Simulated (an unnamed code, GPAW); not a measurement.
**Te2Pt: what the settings do to the optical spectrum**

Settings are changed, step by step, from a base run on Te2Pt. The cell is first relaxed with the unnamed code.

Program: GPAW 26.7.0. Level of theory: DFT, RPBE, plane-wave PAW (GPAW data sets), scalar-relativistic, RPA, optical limit. Results are calculated unless marked as measured.

Report form: the programs' logs are mostly left out.

### Step 1. The starting structure

The cell holds 3 atoms: 1 Pt and 2 Te. Its edges and angles: a = 4.010 Å, b = 4.010 Å, c = 29.001 Å, α = 90.0°, β = 90.0°, γ = 120.0°. It derives from Te2Pt. One layer cut from layered Te2Pt. Vacuum lies along c. The height across the vacuum is the one that the program set for its solve, not the one typed.

### Step 2. Relaxation

Spectra hang on bond lengths, so the cell is first brought to its minimum.

This step: DFT, RPBE, plane-wave PAW, default files, scalar-relativistic, relaxation (unnamed code).

The input, input.yaml:

```yaml
crystal:
  lattice:
    - [4.01, 0.0, 0.0]
    - [-2.005, 3.47276187, 0.0]
    - [0.0, 0.0, 18.6005]
  atoms:
    - { symbol: Pt, position: [0.33333333, 0.66666667, 0.5] }
    - { symbol: Te, position: [0.0, 0.0, 0.56990403] }
    - { symbol: Te, position: [0.66666667, 0.33333333, 0.43009597] }
  periodic: [true, true, false]
kpoints:
  mp_grid: { grid: [7, 7, 1] }
scf:
  occupations: { method: fermi_dirac, width: 0.05 }
hamiltonian:
  xc: rpbe
output:
  forces: true
  stress: true
relax:
  f_tol: 0.02
  max_steps: 50
  cell: {}
```

Run with:

```console
> dft run input.yaml --threads 1 --pin off --max-ram 4096MiB --backend cpu --events-out ev --progress --plain --runs-dir out
```

Run time: 28 s. Hardware: 1 thread of Arm Neoverse V2, shared host; peak memory 0.56 GiB.

With the open boundary the program solves in a cell lengthened to 29.0 Å along the normal; volumes below are of that cell.

Step by step:

```csv
step,energy less that of the first step (eV),largest force component (eV/Å),volume (Å³)
1,0.0000,1.3004,403.86
2,-0.0652,0.8717,410.11
3,-0.1518,0.1167,413.04
4,-0.1531,0.0121,413.44
5*,-0.1536,0.0119,413.44
```

Relaxation steps marked * repeat the geometry before them on a plane-wave basis chosen anew for their cell, so energy and pressure can jump there.

The run keeps the 12 symmetry operations that it works with, so distortions that break them were not tested.

```csv
cell as run,before,after,change
a (Å),4.010,4.057,+1.2 %
b (Å),4.010,4.057,+1.2 %
```

The atoms that moved most (Å, along periodic axes as changes of fractional coordinates times the final cell, across vacuum about the mean position):

```csv
atom,dx,dy,dz,length
Te2,0.000,0.000,0.089,0.089
Te3,0.000,0.000,-0.089,0.089
```

Final coordinates:

```xyz
3
Lattice="4.0573 0.0000 0.0000 -2.0286 3.5137 0.0000 0.0000 0.0000 29.0010" Properties=species:S:1:pos:R:3
Pt    0.0000    2.3425    9.3003
Te    0.0000    0.0000   10.6897
Te    2.0286    1.1712    7.9108
```

The relaxation ends with a largest force component of 0.012 eV/Å.

### Step 3. Ground state

First the ground state: is it a metal or has it a gap?

This step: DFT, RPBE, plane-wave PAW (GPAW data sets), scalar-relativistic, ground state (GPAW 26.7.0).

The cell differs from the one that the last finished run ended in (c 29.001 → 18.601 Å).

The input, gs.py:

```python
from ase import Atoms
from ase.dft.bandgap import bandgap
from gpaw import GPAW, PW, FermiDirac

atoms = Atoms(['Pt', 'Te', 'Te'],
              cell=[[4.05728755, 0.00000000, 0.00000000],
                    [-2.02864378, 3.51371409, 0.00000000],
                    [0.00000000, 0.00000000, 18.60050000]],
              scaled_positions=[[0.33333333, 0.66666667, 0.50000000],
                                [0.00000000, 0.00000000, 0.57470214],
                                [0.66666667, 0.33333333, 0.42529786]],
              pbc=[True, True, False])
atoms.calc = GPAW(mode=PW(400), xc='RPBE', kpts={'size': (6, 6, 1), 'gamma': True},
                  occupations=FermiDirac(0.05), maxiter=150, txt='gs.txt')
print('energy (eV)', atoms.get_potential_energy())
print('Fermi level (eV)', atoms.calc.get_fermi_level())
print('valence electrons', atoms.calc.get_number_of_electrons())
print('gap (eV)', bandgap(atoms.calc, output=None)[0])
print('direct gap (eV)', bandgap(atoms.calc, direct=True, output=None)[0])
atoms.calc.write('gs.gpw')
```

Run with:

```console
> OMP_NUM_THREADS=1 python gs.py
```

This step gave:

```
energy                 : -12.67 eV
Fermi energy           : -0.7072 eV
gap on the k-mesh      : 1.001 eV
direct gap on the mesh : 1.191 eV
electrons              : 28
```

There is a gap, 1.00 eV on this mesh (points off the mesh can give less), so no carriers' term is needed.

### Step 4. Bands for the response

The response needs many more empty bands than the density does.

This step: DFT, RPBE, plane-wave PAW (GPAW data sets), scalar-relativistic, bands at fixed density (GPAW 26.7.0).

The input, nscf.py:

```python
from ase.dft.bandgap import bandgap
from gpaw import GPAW, FermiDirac

calc = GPAW('gs.gpw').fixed_density(kpts={'size': (18, 18, 1), 'gamma': True}, nbands=39, convergence={'bands': 33},
                                    occupations=FermiDirac(0.001), txt='nscf.txt')
print('gap (eV)', bandgap(calc, output=None)[0])
print('direct gap (eV)', bandgap(calc, direct=True, output=None)[0])
calc.write('full.gpw', mode='all')
```

Run with:

```console
> OMP_NUM_THREADS=1 python nscf.py
```

Read-outs, printed or worked out from the files:

| Item | Value |
| --- | --- |
| gap on the k-mesh | 0.7740 eV |
| direct gap on the mesh | 1.003 eV |

### Step 5. Dielectric function, RPA

Local fields let the induced charge screen the field inside the cell, which as a rule lowers ε, most along directions where the density is uneven.

This step: DFT, RPBE, plane-wave PAW (GPAW data sets), scalar-relativistic, RPA, optical limit (GPAW 26.7.0).

The input, df.py:

```python
from gpaw.response.df import DielectricFunction

df = DielectricFunction('full.gpw', frequencies={'type': 'nonlinear', 'domega0': 0.03, 'omega2': 8},
                        ecut=50,
                        eta=0.1,
                        nbands=33,
                        truncation='2D',
                        txt='df.txt')
for direction in ['x', 'z']:
    df.get_polarizability(xc='RPA', direction=direction, filename=f'df_{direction}.csv')
```

Run with:

```console
> OMP_NUM_THREADS=1 python df.py
```

This step gave:

| Property | Result |
| --- | --- |
| static polarisability along x | 10.23 Å |
| strongest absorbance peak | 5.205 eV |
| peak absorbance | 16.52 % |

The absorbance of the free sheet, E ∥ x has structure finer than the step of the table below, so its rows give means over 0.25 eV, whole bins alone (the curve runs from 0 to 9.09 eV). Peaks (eV: height): 1.451: 11.6, 2.243: 10.4, 3.385: 10.9, 5.221: 16.5, 8.831: 7.12.

Values under the direct gap are tails of Lorentzian lines. Absorbance of the free sheet, E ∥ x against photon energy; means over each step:

photon energy (eV), absorbance of the free sheet, E ∥ x (%) and a bar:
```
     0.25        0.0 
     0.50        0.2 
     0.75        0.8 #
     1.00        4.5 ########
     1.25        9.2 #################
     1.50       10.7 ####################
     1.75       10.1 ###################
     2.00        8.2 ###############
     2.25        9.8 ##################
     2.50        9.3 #################
     2.75        9.5 ##################
     3.00        8.2 ###############
     3.25        9.1 #################
     3.50        9.0 #################
     3.75        6.2 ############
     4.00        5.4 ##########
     4.25        5.8 ###########
     4.50        8.7 ################
     4.75       10.8 ####################
     5.00       14.0 ##########################
     5.25       16.0 ##############################
     5.50       15.4 #############################
     5.75       14.4 ###########################
     6.00       12.3 #######################
     6.25        9.8 ##################
     6.50        6.8 #############
     6.75        6.2 ############
     7.00        5.6 ##########
     7.25        5.0 #########
     7.50        4.3 ########
     7.75        4.3 ########
     8.00        4.6 #########
     8.25        5.3 ##########
     8.50        5.9 ###########
     8.75        6.7 #############
```

### Step 6. Scissors of 0.5 eV

A scissors shift moves all empty bands up rigidly, as a cheap stand-in for the quasiparticle correction.

df.py, as its differences from that of step 5:

```diff
@@ -7,4 +7,5 @@
                         truncation='2D',
+                        eshift=0.5,
                         txt='df.txt')
-for direction in ['x', 'z']:
+for direction in ['x']:
     df.get_polarizability(xc='RPA', direction=direction, filename=f'df_{direction}.csv')
```

Run with:

```console
> OMP_NUM_THREADS=1 python df.py
```

Numbers from this step:

- static polarisability along x: 8.175 Å
- strongest absorbance peak: 5.703 eV
- peak absorbance: 17.95 %

The absorbance of the free sheet has structure finer than the step of the table below, so its rows give means over 0.2 eV, whole bins alone (the curve runs from 0 to 9.09 eV). Peaks (eV: height): base run 1.45: 11.6, 2.24: 10.4, 3.38: 10.9, 5.22: 16.5, 8.83: 7.12; scissors of 0.5 eV 1.95: 15.1, 2.74: 12.5, 3.89: 12.6, 5.71: 17.9.

The runs together. Table of absorbance of the free sheet by photon energy; means over each step:

```csv
photon energy (eV),base run (%),scissors of 0.5 eV (%)
0.2,0.0232,0.00893
0.4,0.102,0.0360
0.6,0.316,0.0908
0.8,1.09,0.196
1.0,4.51,0.416
1.2,8.57,1.01
1.4,10.9,3.63
1.6,9.85,9.56
1.8,10.3,13.3
2.0,8.00,14.0
2.2,9.67,12.5
2.4,9.38,11.5
2.6,9.64,10.4
2.8,9.08,12.0
3.0,8.19,11.0
3.2,8.66,11.7
3.4,10.2,9.57
3.6,7.40,9.92
3.8,5.98,11.0
4.0,5.41,10.3
4.2,5.51,7.46
4.4,7.20,6.48
4.6,10.1,5.87
4.8,11.0,6.90
5.0,14.1,9.69
5.2,16.2,11.8
5.4,15.6,13.2
5.6,14.9,16.9
5.8,14.3,17.2
6.0,12.3,16.7
6.2,10.2,15.6
6.4,8.09,14.7
6.6,6.06,11.8
6.8,6.25,10.1
7.0,5.55,7.29
7.2,5.22,6.55
7.4,4.39,6.47
7.6,4.31,5.77
7.8,4.28,5.11
8.0,4.57,4.61
8.2,5.16,4.57
8.4,5.78,4.69
8.6,6.11,5.14
8.8,6.91,5.84
```

The static polarisability goes from 10.2 to 8.18 Å and the strongest peak goes from 5.21 to 5.70 eV.

### Step 7. Fewer bands

How many empty bands does the window need?

df.py, as its differences from that of step 6:

```diff
@@ -5,5 +5,4 @@
                         eta=0.1,
-                        nbands=33,
+                        nbands=20,
                         truncation='2D',
-                        eshift=0.5,
                         txt='df.txt')
```

Run with:

```console
> OMP_NUM_THREADS=1 python df.py
```

This step gave:

* static polarisability along x: 9.909 Å
* strongest absorbance peak: 5.210 eV
* peak absorbance: 16.59 %

The runs together. Absorbance of the free sheet against photon energy; read off at these points:

```csv
photon energy (eV),base run (%),fewer bands (%)
0.000,0,0
0.250,0.0336,0.0334
0.500,0.173,0.173
0.750,0.700,0.697
1.000,4.56,4.54
1.250,9.46,9.42
1.451,11.6,11.5
1.500,11.1,11.0
1.750,10.3,10.3
1.804,10.9,10.8
2.000,7.57,7.55
2.250,10.4,10.4
2.500,9.08,9.14
2.750,9.85,10.0
3.000,8.20,8.33
3.250,8.65,8.79
3.385,10.9,11.2
3.500,8.96,9.25
3.750,6.13,6.27
4.000,5.39,5.44
4.250,5.83,5.87
4.500,8.81,8.86
4.750,11.0,11.0
5.000,14.4,14.4
5.250,16.3,16.4
5.500,15.8,-
5.750,14.4,-
6.000,12.3,-
6.250,9.98,-
6.500,6.58,-
6.750,6.22,-
7.000,5.40,-
7.250,5.03,-
7.500,4.26,-
7.750,4.22,-
8.000,4.53,-
8.250,5.32,-
8.500,5.90,-
8.750,6.79,-
9.000,6.32,-
```

The static polarisability goes from 10.2 to 9.91 Å.

### Step 8. A changed input

In this try the input is made faulty on purpose, to show what that does.

df.py, as its differences from that of step 7:

```diff
@@ -3,5 +3,5 @@
 df = DielectricFunction('full.gpw', frequencies={'type': 'nonlinear', 'domega0': 0.03, 'omega2': 8},
-                        ecut=50,
+                        ecut=1,
                         eta=0.1,
-                        nbands=20,
+                        nbands=33,
                         truncation='2D',
```

Run with:

```console
> OMP_NUM_THREADS=1 python df.py
```

The run finished. A setting was moved off its sound value on purpose, so it serves as a test and not as the result.

The fault put into the input: a local-field cutoff so low that hardly any G vector is left.

The base run's input doesn't have this fault.

The static polarisability goes from 10.2 to 11.8 Å and the strongest peak goes from 5.21 to 5.17 eV.

The absorbance of the free sheet has structure finer than the step of the table below, so its rows give means over 0.2 eV, whole bins alone (the curve runs from 0 to 9.09 eV). Peaks (eV: height): sound run 1.45: 11.6, 2.24: 10.4, 3.38: 10.9, 5.22: 16.5, 8.83: 7.12; this run 1.45: 13.7, 2.24: 12.3, 3.34: 10.6, 5.17: 17.5, 8.83: 8.69.

The runs together. The absorbance of the free sheet by photon energy; means over each step:

```csv
photon energy (eV),sound run (%),this run (%)
0.2,0.0232,0.0278
0.4,0.102,0.123
0.6,0.316,0.380
0.8,1.09,1.30
1.0,4.51,5.38
1.2,8.57,10.1
1.4,10.9,12.9
1.6,9.85,11.6
1.8,10.3,12.2
2.0,8.00,9.68
2.2,9.67,11.7
2.4,9.38,10.7
2.6,9.64,11.0
2.8,9.08,9.49
3.0,8.19,8.82
3.2,8.66,9.12
3.4,10.2,9.60
3.6,7.40,6.42
3.8,5.98,5.49
4.0,5.41,5.18
4.2,5.51,5.53
4.4,7.20,7.60
4.6,10.1,10.6
4.8,11.0,12.1
5.0,14.1,15.8
5.2,16.2,17.0
5.4,15.6,15.6
5.6,14.9,14.0
5.8,14.3,12.9
6.0,12.3,10.7
6.2,10.2,8.91
6.4,8.09,7.15
6.6,6.06,5.83
6.8,6.25,6.28
7.0,5.55,5.74
7.2,5.22,5.39
7.4,4.39,4.66
7.6,4.31,4.95
7.8,4.28,5.04
8.0,4.57,5.62
8.2,5.16,6.54
8.4,5.78,7.38
8.6,6.11,7.86
8.8,6.91,8.53
```

### Step 9. Local-field cutoff, 15 eV

Local fields come from the short-wavelength part of the response; the cutoff sets how many plane waves describe it.

The input, df.py:

```python
from gpaw.response.df import DielectricFunction

df = DielectricFunction('full.gpw', frequencies={'type': 'nonlinear', 'domega0': 0.03, 'omega2': 8},
                        ecut=15,
                        eta=0.1,
                        nbands=33,
                        truncation='2D',
                        txt='df.txt')
for direction in ['z']:
    df.get_polarizability(xc='RPA', direction=direction, filename=f'df_{direction}.csv')
```

Run with:

```console
> OMP_NUM_THREADS=1 python df.py
```

The local-field cutoff is low, so local fields may not be converged.

The runs together. Im polarisability per area against photon energy; read off at these points:

```csv
photon energy (eV),base run (Å),"local-field cutoff, 15 eV (Å)"
0.00,0,0
0.20,2.4e-4,2.4e-4
0.40,4.9e-4,5.0e-4
0.60,7.8e-4,7.9e-4
0.80,0.00115,0.00117
1.00,0.00172,0.00175
1.20,0.00283,0.00292
1.40,0.00582,0.00606
1.60,0.00894,0.00934
1.80,0.0217,0.0227
2.00,0.0229,0.0242
2.20,0.0387,0.0400
2.40,0.0275,0.0268
2.60,0.0246,0.0245
2.80,0.0276,0.0277
3.00,0.0291,0.0301
3.20,0.0364,0.0375
3.40,0.0476,0.0481
3.51,0.0628,0.0599
3.60,0.0530,0.0502
3.80,0.0463,0.0462
4.00,0.0442,0.0442
4.20,0.0430,0.0433
4.40,0.103,0.106
4.60,0.160,0.159
4.65,0.167,0.164
4.80,0.123,0.120
5.00,0.105,0.102
5.20,0.0909,0.0896
5.40,0.0816,0.0813
5.60,0.104,0.103
5.80,0.108,0.106
5.97,0.134,0.130
6.00,0.132,0.128
6.20,0.128,0.125
6.40,0.116,0.115
6.60,0.122,0.121
6.80,0.111,0.109
7.00,0.106,0.112
7.20,0.118,0.124
7.40,0.125,0.134
7.50,0.132,0.141
7.60,0.125,0.129
7.80,0.125,0.112
8.00,0.114,0.103
8.20,0.107,0.0970
8.40,0.133,0.126
8.52,0.162,0.139
8.60,0.153,0.129
8.80,0.150,0.134
9.00,0.173,0.156
```

### Step 10. Result

Missteps, static runs and runs along another axis are left out of this table.

Results by setting:

```csv
no.,run,static polarisability along x (Å)
1,"dielectric function, RPA",10.23
2,scissors of 0.5 eV,8.175
3,fewer bands,9.909
```

### Step 11. Outcome

| Quantity | Value |
| --- | --- |
| static polarisability along x | 10.2 Å |
| strongest absorbance peak | 5.21 eV |
| peak absorbance | 16.5 % |

The static polarisability, missteps apart, moves most in “scissors of 0.5 eV” (-20 %) and “fewer bands” (-3 %). In the base run the highest peak of the absorbance is 16.5 % of normally incident light, at 5.21 eV (E ∥ x, up to 9 eV). Across the runs of step 10 the static polarisability along x runs from 8.18 Å (scissors of 0.5 eV) to 10.2 Å (dielectric function, RPA). Excitons and phonon-assisted transitions are missing; RPBE gaps are as a rule too small, which pulls the onset down and the polarisability up. Spin-orbit coupling is left out although heavy atoms are present. The sum runs over mesh points, so small or evenly spaced maxima can still be ripples of the mesh. The curves end at 9 eV, about where the summed bands run out. GPAW gives the polarisability directly, with the Coulomb interaction cut off across the sheet. In this version of GPAW the matrix elements of the optical limit are incomplete, which can lower ε − 1 by up to a tenth where first-row anions or d states rule, and shift it by more in d metals.

[Machine, clock and banner lines and Python warnings are left out of the logs.]

[Logs are printed without paths, hosts, clocks, repeated set-up lines and the standing remarks that a program may print on its own settings, such as how far it seeks lower states.]

[Hosts, paths, dates, database ids (printed as entryN), source tags and the programs' standing remarks are cut or masked in the printed files.]
